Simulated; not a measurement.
# Li3VO4 (Pmn2_1): O_i (6-fold void), q = 0

Aim: the structure, spin and electronic states of O_i (6-fold void) in Li3VO4 (Pmn2_1) with charge 0. The model is a cell of 64 host atoms with 1 O put in.

Program: an electronic-structure code. Level of theory: plane-wave PAW DFT, PBEsol; relaxation and single points of a defect supercell. Results are calculated unless marked as measured.

Report form: the programs' logs are mostly left out.

### 1. The structure

The cell holds 65 atoms: 24 Li, 8 V and 33 O. Cell: a = 9.648 Å, b = 9.648 Å, c = 9.648 Å, α = 98.7°, β = 111.7°, γ = 118.7°. It derives from Li3VO4 (space group Pmn2_1). Nearest the centre at fractional (0.414, 0.165, 0.249): O65 at 0.00 Å, Li23 at 2.02 Å, O33 at 2.02 Å, O42 at 2.02 Å, Li5 at 2.03 Å, Li9 at 2.03 Å, O57 at 2.29 Å, O37 at 2.37 Å.

Known beforehand: the electronic dielectric constant, (3.25, 3.13, 3.33), and the static one, (6.65, 6.29, 7.70), from a response run on this crystal (DFPT, PBEsol) at that run's own cell.

The cell's shortest repeat is 9.6 Å.

### 2. Relaxation, PBEsol

Random displacements of about 0.05 Å break the site symmetry at the start, so that the relaxation can reach a distorted minimum if there is one. Forces are taken at one point at (¼, ¼, ¼).

File q0.relax/input.yaml:

```yaml
crystal:
  lattice:
    - [-6.28601216, 5.41796067, 4.92165736]
    - [6.28601216, -5.41796067, 4.92165736]
    - [6.28601216, 5.41796067, -4.92165736]
  atoms:
    - { symbol: Li, position: [0.33914451, 0.12883353, 0.45779915] }
    - { symbol: Li, position: [0.33914451, 0.62883353, 0.95779915] }
    - { symbol: Li, position: [0.83914451, 0.12883353, 0.95779915] }
    - { symbol: Li, position: [0.83914451, 0.62883353, 0.45779915] }
    - { symbol: Li, position: [0.42103438, 0.38134536, 0.29220085] }
    - { symbol: Li, position: [0.42103438, 0.88134536, 0.79220085] }
    - { symbol: Li, position: [0.92103438, 0.38134536, 0.79220085] }
    - { symbol: Li, position: [0.92103438, 0.88134536, 0.29220085] }
    - { symbol: Li, position: [0.42103438, 0.12883353, 0.03968902] }
    - { symbol: Li, position: [0.42103438, 0.62883353, 0.53968902] }
    - { symbol: Li, position: [0.92103438, 0.12883353, 0.53968902] }
    - { symbol: Li, position: [0.92103438, 0.62883353, 0.03968902] }
    - { symbol: Li, position: [0.33914451, 0.38134536, 0.71031098] }
    - { symbol: Li, position: [0.33914451, 0.88134536, 0.21031098] }
    - { symbol: Li, position: [0.83914451, 0.38134536, 0.21031098] }
    - { symbol: Li, position: [0.83914451, 0.88134536, 0.71031098] }
    - { symbol: Li, position: [0.08861835, 0.25533765, 0.33328069] }
    - { symbol: Li, position: [0.08861835, 0.75533765, 0.83328069] }
    - { symbol: Li, position: [0.58861835, 0.25533765, 0.83328069] }
    - { symbol: Li, position: [0.58861835, 0.75533765, 0.33328069] }
    - { symbol: Li, position: [0.17205696, 0.25533765, 0.91671931] }
    - { symbol: Li, position: [0.17205696, 0.75533765, 0.41671931] }
    - { symbol: Li, position: [0.67205696, 0.25533765, 0.41671931] }
    - { symbol: Li, position: [0.67205696, 0.75533765, 0.91671931] }
    - { symbol: V, position: [0.08546854, 0.00052658, 0.08494196] }
    - { symbol: V, position: [0.08546854, 0.50052658, 0.58494196] }
    - { symbol: V, position: [0.58546854, 0.00052658, 0.58494196] }
    - { symbol: V, position: [0.58546854, 0.50052658, 0.08494196] }
    - { symbol: V, position: [0.16558462, 0.00052658, 0.66505804] }
    - { symbol: V, position: [0.16558462, 0.50052658, 0.16505804] }
    - { symbol: V, position: [0.66558462, 0.00052658, 0.16505804] }
    - { symbol: V, position: [0.66558462, 0.50052658, 0.66505804] }
    - { symbol: O, position: [0.21519257, 0.1676592, 0.27234663] }
    - { symbol: O, position: [0.21519257, 0.6676592, 0.77234663] }
    - { symbol: O, position: [0.71519257, 0.1676592, 0.77234663] }
    - { symbol: O, position: [0.71519257, 0.6676592, 0.27234663] }
    - { symbol: O, position: [0.41314872, 0.32682811, 0.08632061] }
    - { symbol: O, position: [0.41314872, 0.82682811, 0.58632061] }
    - { symbol: O, position: [0.91314872, 0.32682811, 0.58632061] }
    - { symbol: O, position: [0.91314872, 0.82682811, 0.08632061] }
    - { symbol: O, position: [0.21519257, 0.44284594, 0.54753337] }
    - { symbol: O, position: [0.21519257, 0.94284594, 0.04753337] }
    - { symbol: O, position: [0.71519257, 0.44284594, 0.04753337] }
    - { symbol: O, position: [0.71519257, 0.94284594, 0.54753337] }
    - { symbol: O, position: [0.14531257, 0.44284594, 0.97765337] }
    - { symbol: O, position: [0.14531257, 0.94284594, 0.47765337] }
    - { symbol: O, position: [0.64531257, 0.44284594, 0.47765337] }
    - { symbol: O, position: [0.64531257, 0.94284594, 0.97765337] }
    - { symbol: O, position: [0.14531257, 0.1676592, 0.70246663] }
    - { symbol: O, position: [0.14531257, 0.6676592, 0.20246663] }
    - { symbol: O, position: [0.64531257, 0.1676592, 0.20246663] }
    - { symbol: O, position: [0.64531257, 0.6676592, 0.70246663] }
    - { symbol: O, position: [0.37002561, 0.05452162, 0.81550399] }
    - { symbol: O, position: [0.37002561, 0.55452162, 0.31550399] }
    - { symbol: O, position: [0.87002561, 0.05452162, 0.31550399] }
    - { symbol: O, position: [0.87002561, 0.55452162, 0.81550399] }
    - { symbol: O, position: [0.48901763, 0.05452162, 0.43449601] }
    - { symbol: O, position: [0.48901763, 0.55452162, 0.93449601] }
    - { symbol: O, position: [0.98901763, 0.05452162, 0.93449601] }
    - { symbol: O, position: [0.98901763, 0.55452162, 0.43449601] }
    - { symbol: O, position: [0.49050749, 0.32682811, 0.66367939] }
    - { symbol: O, position: [0.49050749, 0.82682811, 0.16367939] }
    - { symbol: O, position: [0.99050749, 0.32682811, 0.16367939] }
    - { symbol: O, position: [0.99050749, 0.82682811, 0.66367939] }
    - { symbol: O, position: [0.414178, 0.165194, 0.248984] }
  host:
    repeats: [1, 1, 1]
    atoms:
      - { symbol: Li, position: [0.33914451, 0.12883353, 0.45779915] }
      - { symbol: Li, position: [0.33914451, 0.62883353, 0.95779915] }
      # ... 62 more atoms of the perfect host
basis:
  ecutwfc: 420
  xc_grid: 2
hamiltonian:
  xc: pbesol
kpoints:
  mp_grid: { grid: [1, 1, 1], shift: [0.25, 0.25, 0.25] }
scf:
  occupations: { method: fixed }
  max_iter: 60
output:
  forces: true
  charged_corrections:
    epsilon: [3.25, 3.13, 3.33]
    static_epsilon: [6.65, 6.29, 7.7]
    defect_position: [0.414178, 0.165194, 0.248984]
relax:
  f_tol: 0.02
  max_steps: 80
  random_displacement: { amplitude: 0.05, seed: 4525 }
checkpoint:
  write: "../q0.relax.run"
  compress: false
  write_wavefunctions: true
  write_every: 100000
```

Run with:

```sh
$ dft run input.yaml --threads 4 --pin off --max-ram 7536MiB --backend cpu --events-out ev --progress --plain --runs-dir out
```

Run time: 2.1 min. Hardware: 4 threads of Arm Neoverse V2, shared host; peak memory 1.3 GiB.

The steps of the relaxation:

| step | energy less that of the first step (eV) | largest force component (eV/Å) |
| --- | --- | --- |
| 1 | 0.0000 | 4.0017 |
| 2 | -1.7475 | 2.1613 |
| 3 | -2.8352 | 1.9770 |
| 4 | -3.7537 | 1.6269 |
| 5 | -3.8516 | 3.6421 |
| 6 | -4.4047 | 0.6220 |
| 7 | -4.5980 | 0.7109 |
| 8 | -4.7250 | 0.5167 |
| 9 | -4.7763 | 0.6490 |
| 10 | -4.8428 | 0.3503 |
| 11 | -4.8619 | 0.3791 |
| 12 | -4.8797 | 0.1561 |
| 13 | -4.9201 | 0.4687 |
| 14 | -4.9049 | 0.8523 |
| 15 | -4.9563 | 0.1945 |
| 16 | -4.9614 | 0.0493 |
| 17 | -4.9621 | 0.0076 |

Relaxation step 14 was tried and not accepted.

The atoms that moved most (Å, from the sites as typed, ahead of the random displacement, the mean shift of all atoms taken out):

```csv
atom,dx,dy,dz,length
O65,0.850,-0.314,-0.873,1.258
O33,0.248,-0.565,0.177,0.642
Li1,-0.032,0.289,-0.094,0.306
Li17,0.194,-0.098,-0.088,0.235
O42,-0.164,-0.089,-0.007,0.187
O59,-0.120,-0.027,0.016,0.124
O57,-0.076,0.093,0.011,0.120
V25,-0.097,-0.011,0.045,0.107
```

The largest force component ends at 0.0076 eV/Å, within the tolerance of 0.02 eV/Å. The energy fell by 4.96 eV, counted from the randomly displaced start.

Neighbours of O65 at the end:

```
atom  distance (Å)
 O33         1.463
 Li1         1.848
 V25         1.888
 Li5         2.084
 O42         2.547
 O57         2.596
Li14         2.781
 O47         2.820
Li23         2.876
```

Among the atoms that came to bonding distance: O33–O65 1.46 Å (from 2.02).

### 3. Single point

Defect states can disperse in a cell of this size, so the energy is taken again at a 2×2×2 shifted mesh, on the relaxed structure. This run also reports how far each state near the gap is spread.

The sampling is now a 2×2×2 shifted mesh.

File q0.point/input.yaml:

```yaml
crystal:
  checkpoint: "../q0.relax.run"
  host: checkpoint
basis:
  ecutwfc: 420
  xc_grid: 2
hamiltonian:
  xc: pbesol
kpoints:
  mp_grid: { grid: [2, 2, 2], shift: [0.5, 0.5, 0.5] }
scf:
  occupations: { method: fermi_dirac, width: 0.01 }
  max_iter: 60
output:
  forces: true
  eigenvalues: true
  charged_corrections:
    epsilon: [3.25, 3.13, 3.33]
    static_epsilon: [6.65, 6.29, 7.7]
    defect_position: [0.414178, 0.165194, 0.248984]
  eigenstates: { localisation: true }
  populations: true
  band_densities: [{ bands: [v1, v1] }, { bands: [c1, c1] }]
  write_density: true
  write_potential: true
  volumetric_format: npy
  elf: true
checkpoint:
  read: "../q0.relax.run"
  write: "../q0.point.run"
  compress: false
  write_wavefunctions: false
  write_every: 100000
```

Run time: 37 s. Hardware: 4 threads; peak memory 3.3 GiB; 2.4 min of CPU time.

Under PBEsol at a 2×2×2 shifted mesh the largest force component on this structure is 0.04 eV/Å.

From eigenstates.tsv, first k-point; energies on the run's zero. The participation number counts the atoms that a state is spread over, of 65; bands count from 0.

| spin | band | energy (eV) | occupation | participation | largest share on | share |
| --- | --- | --- | --- | --- | --- | --- |
| both | 181 | 3.069 | 2.00 | 28.5 | O39 | 0.06 |
| both | 182 | 3.080 | 2.00 | 24.0 | O35 | 0.10 |
| both | 183 | 3.098 | 2.00 | 23.5 | O45 | 0.09 |
| both | 184 | 3.103 | 2.00 | 17.9 | O50 | 0.12 |
| both | 185 | 3.560 | 2.00 | 6.6 | O42 | 0.20 |
| both | 186 | 4.067 | 2.00 | 3.2 | O65 | 0.40 |
| both | 187 | 6.994 | 0.00 | 2.1 | V25 | 0.68 |
| both | 188 | 7.339 | 0.00 | 10.9 | V31 | 0.21 |
| both | 189 | 7.344 | 0.00 | 10.6 | V29 | 0.19 |
| both | 190 | 7.354 | 0.00 | 11.2 | V28 | 0.17 |
| both | 191 | 7.358 | 0.00 | 7.5 | V26 | 0.27 |

Under PBEsol at the first k-point of a 2×2×2 shifted mesh, the highest filled state is spread over 3 of 65 atoms, and the lowest empty one, 2.93 eV above it, is spread over 2 of 65 atoms.

Löwdin populations of the atoms near the centre, and their excess over far atoms of the same element, which can also hold differences between inequivalent host sites (the log counts sites from 0):

```csv
atom,distance from the centre (Å),electrons,excess
O65,1.26,6.441,-0.375
Li23,2.01,2.261,0.001
Li9,2.05,2.263,0.003
Li5,2.07,2.259,-0.001
O42,2.19,6.811,-0.005
O57,2.36,6.797,-0.018
Li14,2.37,2.259,-0.002
V25,2.39,11.669,-0.010
```

Smooth density of the highest filled band in the ac plane at fractional y = 0.165, through the centre, with atoms of Li and O within 0.45 Å of it.

Ten steps, logarithmic in the rise over the least value, from '_' (0.0 Å⁻³) to '@' (1.3 Å⁻³), each cell a mean:
```
______________________________________________________
______________________________________________________
______________________________________________________
______________________________________________________
______________________________________________________
______________________________________________________
______________________________________________________
______________________________________________________
______________________________________________________
______________________________________________________
______________________________________________________
______________________________________________________
______________________________________________________
________________..::..________________________________
______________::====::________________________________
____..::::....++##++::..______________________________
__..--++**==::++%%%%++::..____________________________
__::++%%@@**..**@@@@++::..____________________________
..--++####==..++##++--..______________________________
__..::--++==..::--::..________________________________
______::--::__________________________________________
______....____________________________________________
______________________________________________________
______________________________________________________
```
Columns run along a (9.6 Å), rows up along c (9.6 Å). Atoms in or near the plane, at fractional coordinates: Li at (0.36, 0.48), Li at (0.85, 0.96), Li at (0.42, 0.04), Li at (0.92, 0.54), O at (0.18, 0.24), O at (0.72, 0.77), O at (0.15, 0.70), O at (0.65, 0.20), O at (0.30, 0.29).

[end of part 1 of 2]

[Logs are printed without paths, hosts, clocks, repeated set-up lines and the standing remarks that a program may print on its own settings, such as how far it seeks lower states.]

[Hosts, paths, dates, database ids (printed as entryN), source tags and the programs' standing remarks are cut or masked in the printed files.]

[A defect's name tells the site on which it was built; relaxed atoms can leave that site.]

[For some hosts the program warned that the k-mesh of the response run may be too coarse for force constants and the static dielectric constant; such warnings are not shown here.]
